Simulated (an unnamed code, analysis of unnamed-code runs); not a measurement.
# A hop of F in TlF3 (Pnma), charge 0, part 2 of 5

How high is the barrier when F changes place in TlF3 (Pnma)? The case: V_F hop (2.6 Å), charge 0, in a cell of 64 host atoms with 1 F taken out.

unnamed code; plane-wave PAW DFT, PBEsol; nudged elastic band between two relaxed defect structures.

So far: The structure; Relaxation of the start point, charge 0.

**3. Relaxation of the end point, charge 0**

Level of this step: plane-wave PAW DFT, PBEsol; relaxation of all atoms of a defect supercell (unnamed code).

The end point is relaxed in the same cell and settings, so that the two energies compare.

Contents of q0_M1.end/input.yaml:

```yaml
crystal:
  lattice:
    - [-5.86865202, 7.07798335, 4.89000727]
    - [5.86865202, -7.07798335, 4.89000727]
    - [5.86865202, 7.07798335, -4.89000727]
  atoms:
    - { symbol: Tl, position: [0.35526517, 0.29462098, 0.68935581] }
    - { symbol: Tl, position: [0.35526517, 0.79462098, 0.18935581] }
[... 10 atom lines left out ...]
    - { symbol: Tl, position: [0.14473483, 0.20537902, 0.31064419] }
[... 3 atom lines left out ...]
    - { symbol: F, position: [0.38423689, 0.24905045, 0.29663213] }
[... 3 atom lines left out ...]
    - { symbol: F, position: [0.295409, 0.410575, 0.54842] }
[... 3 atom lines left out ...]
    - { symbol: F, position: [0.11576311, 0.41239524, 0.36481356] }
[... 9 atom lines left out ...]
    - { symbol: F, position: [0.94235664, 0.08598591, 0.39362926] }
[... 2 atom lines left out ...]
    - { symbol: F, position: [0.44235664, 0.54872738, 0.85637074] }
[... 3 atom lines left out ...]
    - { symbol: F, position: [0.05764336, 0.95127262, 0.14362926] }
[... 3 atom lines left out ...]
    - { symbol: F, position: [0.05764336, 0.91401409, 0.60637074] }
    - { symbol: F, position: [0.55764336, 0.41401409, 0.60637074] }
[... 5 atom lines left out ...]
    - { symbol: F, position: [0.38423689, 0.08760476, 0.63518644] }
[... 6 atom lines left out ...]
    - { symbol: F, position: [0.11576311, 0.25094955, 0.70336787] }
[... 2 atom lines left out ...]
    - { symbol: F, position: [0.61576311, 0.75094955, 0.70336787] }
basis:
  ecutwfc: 420
  xc_grid: 2
hamiltonian:
  xc: pbesol
kpoints:
  mp_grid: { grid: [1, 1, 1] }
magnetization:
  spin_polarized: true
  initial_magnetization: 1
  spin_locking: { lock_magnetization: hard }
scf:
  occupations: { method: fixed }
  max_iter: 80
output:
  forces: true
relax:
  f_tol: 0.015
  max_steps: 70
  random_displacement: { amplitude: 0.03, seed: 9109 }
```

Launch:

```bash
> dft run input.yaml --threads 8 --pin off --max-ram 14131MiB --backend cpu --events-out ev --progress --plain --runs-dir out
```

Numbers of over 12 decimals in the logs are rounded to 6 here.

The program printed:

```text
[...]
Crystal: 63 atoms, lattice volume = 812.489 Å³
Basis set: ecut = 420 eV, 15917 PW (Γ), exchange–correlation on 144×144×144 points (8 copies of the dense FFT grid, shifted against one another)
Bands: 332, of which v1, the nominal top of the filled ones, is band 269 counted from 1 (268 counted from 0)
Symmetry: 1 space group operations
k-points: 1
[...]
Starting moments: Σ|m| = 1 μB on 63 of 63 sites
[...]
SCF iter   1: F=—  HF=-218378.581103 eV  |F-HF|=—  |Δ(HF+E_count)|=         —  Δρ=7.37e-2 (↑7.19e-2 ↓7.37e-2)  dr2=1.44e2  dr2_m=2.60e-1  M=1.000 μB ∫|m|=1.073 μB  β_m=0.30  ethr=3.10e-3  ⟨swp⟩=5.0  Hψ=1958  notcnv=0  defer=122
[...]
--- Relaxed structure (6 steps of the walk, 6 accepted, 0 SCFs on fresh bases) ---
  F+E_penalty+E_count = -218332.62432507 eV   max|allowed force component| = 1.027e-2 eV/Å
  atoms:
    - { symbol: Tl, position: [0.369927, 0.321146, 0.705470] }
    - { symbol: Tl, position: [0.357982, 0.795271, 0.191040] }
[...]
- { symbol: Tl, position: [0.149948, 0.218964, 0.302139] }
[...]
- { symbol: F, position: [0.381601, 0.246218, 0.294966] }
[...]
- { symbol: F, position: [0.296209, 0.395762, 0.544469] }
[...]
- { symbol: F, position: [0.115857, 0.420369, 0.375020] }
[...]
- { symbol: F, position: [0.966991, 0.089688, 0.400088] }
[...]
- { symbol: F, position: [0.442151, 0.564403, 0.874081] }
    [... 8 atoms left out ...]
    - { symbol: F, position: [0.564377, 0.423575, 0.610784] }
    [... 5 atoms left out ...]
    - { symbol: F, position: [0.340594, 0.087902, 0.573792] }
    [... 6 atoms left out ...]
    - { symbol: F, position: [0.120203, 0.251113, 0.704056] }
    [... 3 atoms left out ...]
[key lines of the parts left out:]
SCF converged after 7 iterations
Magnetization: 1.0000 μB (269.0000 up, 268.0000 down)
Free energy (F): -218332.624325 eV
Fermi energy:    5.455663 (↑ 5.455663, ↓ 4.209477) eV
```

The job ended after 36 s (8 threads of Arm Neoverse V2, shared host; peak memory 1.6 GiB).

The steps of the relaxation:

```tsv
step	energy less that of the first step (eV)	largest force component (eV/Å)
1	0.0000	1.0510
2	-0.7383	0.4861
3	-0.9352	0.1851
4	-0.9858	0.0467
5	-0.9927	0.0119
6	-0.9930	0.0103
```

The atoms that moved most (Å, from the sites as typed, ahead of the random displacement, the mean shift of all atoms taken out):

```tsv
atom	dx	dy	dz	length
F53	-0.102	-0.748	0.092	0.761
F40	0.063	0.012	-0.234	0.243
Tl10	-0.078	0.038	-0.221	0.238
F35	-0.084	0.191	0.110	0.236
Tl1	0.165	0.027	0.126	0.210
F33	-0.071	-0.147	0.114	0.200
F38	0.198	0.010	-0.007	0.198
Tl13	0.000	-0.122	0.137	0.184
```

Neighbours of F21 at the end:

```tsv
atom	distance (Å)
Tl13	2.229
Tl1	2.329
Tl6	2.466
F47	2.649
F25	2.659
F34	2.740
F60	2.756
F35	2.770
```

Read from the output:

| Item | Value |
| --- | --- |
| free energy | -218332.6243 eV |
| total moment | 1 μB |
| integral of the absolute spin density | 1.062 μB |
| spin contamination | 1.25e-4 |
| largest move from the ideal geometry of this structure, a common shift of the far atoms taken out | 0.7730 Å |

The relaxation gained 0.993 eV and ended with a largest force component of 0.010 eV/Å. The end lies within 1 meV of the start.

(Continued in part 3 of 5.)

[Logs are printed without paths, hosts, clocks, repeated set-up lines and the standing remarks that a program may print on its own settings, such as how far it seeks lower states.]

[Hosts, paths, dates, database ids (printed as entryN), source tags and the programs' standing remarks are cut or masked in the printed files.]
